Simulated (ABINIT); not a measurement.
TlCl (Pm-3m), treated twice.

The database entry behind the starting cell differs from later determinations by our own check (0.1 to 0.3 % short, probably kX units), so it need not match the best structure at ambient conditions.

The structure is cubic, space group Pm-3m (No. 221). Conventional cell: a = 3.834 Å, b = 3.834 Å, c = 3.834 Å, α = 90.00°, β = 90.00°, γ = 90.00°. Tl has 8 Cl at 3.32 Å nearest. Cl has 8 Tl at 3.32 Å nearest. Farther neighbours and most contacts between anions are not listed.

```xyz
2
Lattice="3.8340 0.0000 0.0000 0.0000 3.8340 0.0000 0.0000 0.0000 3.8340" Properties=species:S:1:pos:R:3 pbc="T T T"
Tl    0.0000    0.0000    0.0000
Cl    1.9170    1.9170    1.9170
```

The cell and positions come from the Crystallography Open Database and are kept as given unless a step says otherwise. Spin-orbit coupling is left out unless a run names it.

The first (ABINIT, G0W0 on PBE, norm-conserving files, 4×4×4 mesh, 56 bands, screening to 108.8 eV, Godby-Needs plasmon pole) moved the gap on the mesh from 2.08 eV to 3.16 eV.

Q: What gap does the second give (ABINIT, QSGW on PBE, norm-conserving files, 4×4×4 mesh, 56 bands, screening to 108.8 eV, Godby-Needs plasmon pole, carried to self-consistency)?

3.71 eV, that is +0.55 eV from the first. Updating levels and orbitals weakens the screening, and without vertex terms the gap overshoots.

The 4×4×4 mesh is coarse for this cell, which bears on the long-range parts of exchange and screening.

Where an edge is built on 6p states of lead, bismuth or thallium, scalar-relativistic gaps usually stand too wide, by a few tenths to over one eV.

Wall times in the study that this comes from, which may hold more runs than are used here (ABINIT, PBE, TlCl, 2 atoms, cutoff 34 Ha), all on 4 MPI ranks of Arm Neoverse V1, shared host:

| run | k-mesh | bands | screening cutoff | frequencies | runs | wall time |
| --- | --- | --- | --- | --- | --- | --- |
| SCF | 6×6×6 | – | – | – | 1 | 15 s |
| states at fixed density | 4×4×4 | 60 | – | – | 1 | 19 s |
| screening | 4×4×4 | 56 | 4 Ha | plasmon pole | 1 | 15 s |
| G0W0 self-energy | 4×4×4 | 56 | 4 Ha | plasmon pole | 1 | 5.9 s |
| QSGW self-energy, one cycle | 4×4×4 | 56 | 4 Ha | plasmon pole | 7 | 65 to 66 s each |
| screening, one cycle | 4×4×4 | 56 | 4 Ha | plasmon pole | 11 | 5.3 to 12 s each |

Each time is that of one step. Some steps read the files of earlier runs, which need not all be listed here.

[Paths, hosts, dates, memory and timing lines, banners, echoed tables and standing remarks are left out of the program output.]

[Logs are printed without paths, hosts, clocks, repeated set-up lines and the standing remarks that a program may print on its own settings, such as how far it seeks lower states.]

[Runs of the session that timed out or met a known fault of the program may be left out.]

[Hosts, paths, dates, database ids (printed as entryN), source tags and the programs' standing remarks are cut or masked in the printed files.]

[G0W0 gaps are taken among the corrected bands and points alone; a level outside them can change the order at an edge.]

[Where the unnamed code stands beside ABINIT at settings called matched, ABINIT's density can come from a denser mesh and the files from another edition; pairs whose starting gaps differed by over 0.03 eV were left out, so agreement reads better than it is.]
